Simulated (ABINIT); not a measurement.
AlP (F-43m): refractive index against wavelength

The refractive index of AlP (F-43m) below the direct gap (3.33 eV on the mesh) is read from one computed spectrum, n = √(Re ε).

The structure is cubic, space group F-43m (No. 216). Conventional cell: a = 5.451 Å, b = 5.451 Å, c = 5.451 Å, α = 90.00°, β = 90.00°, γ = 90.00°. P on site c has 4 Al at 2.36 Å as nearest neighbours. Al on site a has 4 P at 2.36 Å as nearest neighbours.

Method: ABINIT 10.8.3, PBE, independent particles, k-mesh 11×11×11, Lorentzian half width 0.05 eV.

Launch of the response step: `optic optic.abi`. The run took 30 s, its band step included, on 4 threads of AMD EPYC 7B13 (Zen 3), with other jobs on the host.

```
wavelength (nm)  photon energy E (eV)       n
           1550                 0.800  2.9913
           1310                 0.946  3.0064
           1064                 1.165  3.0345
            850                 1.459  3.0840
            700                 1.771  3.1543
            633                 1.959  3.2072
            532                 2.331       ?
```

In the single-oscillator model n² − 1 = E₀E_d/(E₀² − E²), so 1/(n² − 1) = E₀/E_d − E²/(E₀E_d) is linear in E².

Working, on the rows shown:

| x = E² (eV²) | y = 1/(n² − 1) |
| --- | --- |
| 0.639837 | 0.12582 |
| 0.895757 | 0.124402 |
| 1.35784 | 0.12183 |
| 2.12762 | 0.117494 |
| 3.13716 | 0.111737 |
| 3.83641 | 0.107687 |

Means: x̄ = 1.9991, ȳ = 0.11816. Σ(x − x̄)(y − ȳ) = -0.04629, Σ(x − x̄)² = 8.164. Slope = -0.04629 / 8.164 = -0.00567; intercept = ȳ − slope · x̄ = 0.1295. Turned back into n, the line misses the rows shown by at most 0.00076.

Problem. What does the fit predict for the withheld row, and how well does it do?

Solution. At x = 5.4314 the line gives y = 0.0987, that is 3.3364. The run gave 3.3439, so the extrapolation is off by 0.0075, 2 % of the range in the table.

Refitted with all rows, the slope is -0.005748 and the intercept 0.12962. These give E₀ = √(intercept/−slope) = 4.75 eV and E_d = E₀/intercept = 36.6 eV; E₀ is 1.4 times the direct gap. The electronic limit at long wavelengths, without lattice vibrations, is n = √(1 + 1/intercept) = 2.952. The cell comes from an older database entry, whose edges can be off by a per cent or so. Excitons are left out and so are local fields; PBE gaps are as a rule too small. The values come from a sum over the points of one k-mesh and carry its error, which grows as the direct gap shrinks.

[Logs are printed without paths, hosts, clocks, repeated set-up lines and the standing remarks that a program may print on its own settings, such as how far it seeks lower states.]
